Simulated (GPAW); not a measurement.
```cif
data_nai
_symmetry_space_group_name_H-M 'Fm-3m'
_symmetry_Int_Tables_number 225
_cell_length_a 6.4728
_cell_length_b 6.4728
_cell_length_c 6.4728
_cell_angle_alpha 90.000
_cell_angle_beta 90.000
_cell_angle_gamma 90.000
_cell_volume 271.19
loop_
_atom_site_label
_atom_site_type_symbol
_atom_site_symmetry_multiplicity
_atom_site_Wyckoff_symbol
_atom_site_fract_x
_atom_site_fract_y
_atom_site_fract_z
_atom_site_occupancy
I1 I 4 b 0.50000 0.00000 0.00000 1
Na1 Na 4 a 0.00000 0.00000 0.00000 1
_calc_subject 'Optical response of NaI'
_calc_method 'DFT, PBE, plane-wave PAW (GPAW data sets), scalar-relativistic, RPA, optical limit (and 2 further levels or steps)'
_calc_program 'GPAW 26.7.0'
_calc_settings_of_one_run 'response mesh 9×9×9, line width 0.2 eV, local field cutoff 60 eV, cutoff 500 eV, RPA kernel'
_calc_cost '3 runs, 68 s in all on 1 thread of Arm Neoverse V2, shared host (the runs of this entry)'
_calc_notes 'Excitons and phonon-assisted transitions are missing; PBE gaps are as a rule too small, which pulls the onset down and ε∞ up. Distinct maxima of Im ε, read by a parabola through the highest points, lie at 5.86 eV (4.6), 8.28 eV (3.4) and 13.98 eV (0.67). Spin-orbit coupling is left out although heavy atoms are present.'
_calc_electronic_dielectric_constant_eps_infinity_mean_over_x_y_and_z_by_symmetry_where_fewer_were_run_rpa '3.04'
_calc_main_peak_of_im_epsilon_first_axis '5.86 eV'
_calc_centre_of_weight_of_the_strongest_loss_peak_in_the_window_first_axis '14.0 eV'
```

[Machine, clock and banner lines and Python warnings are left out of the logs.]

[Logs are printed without paths, hosts, clocks, repeated set-up lines and the standing remarks that a program may print on its own settings, such as how far it seeks lower states.]

[Hosts, paths, dates, database ids (printed as entryN), source tags and the programs' standing remarks are cut or masked in the printed files.]
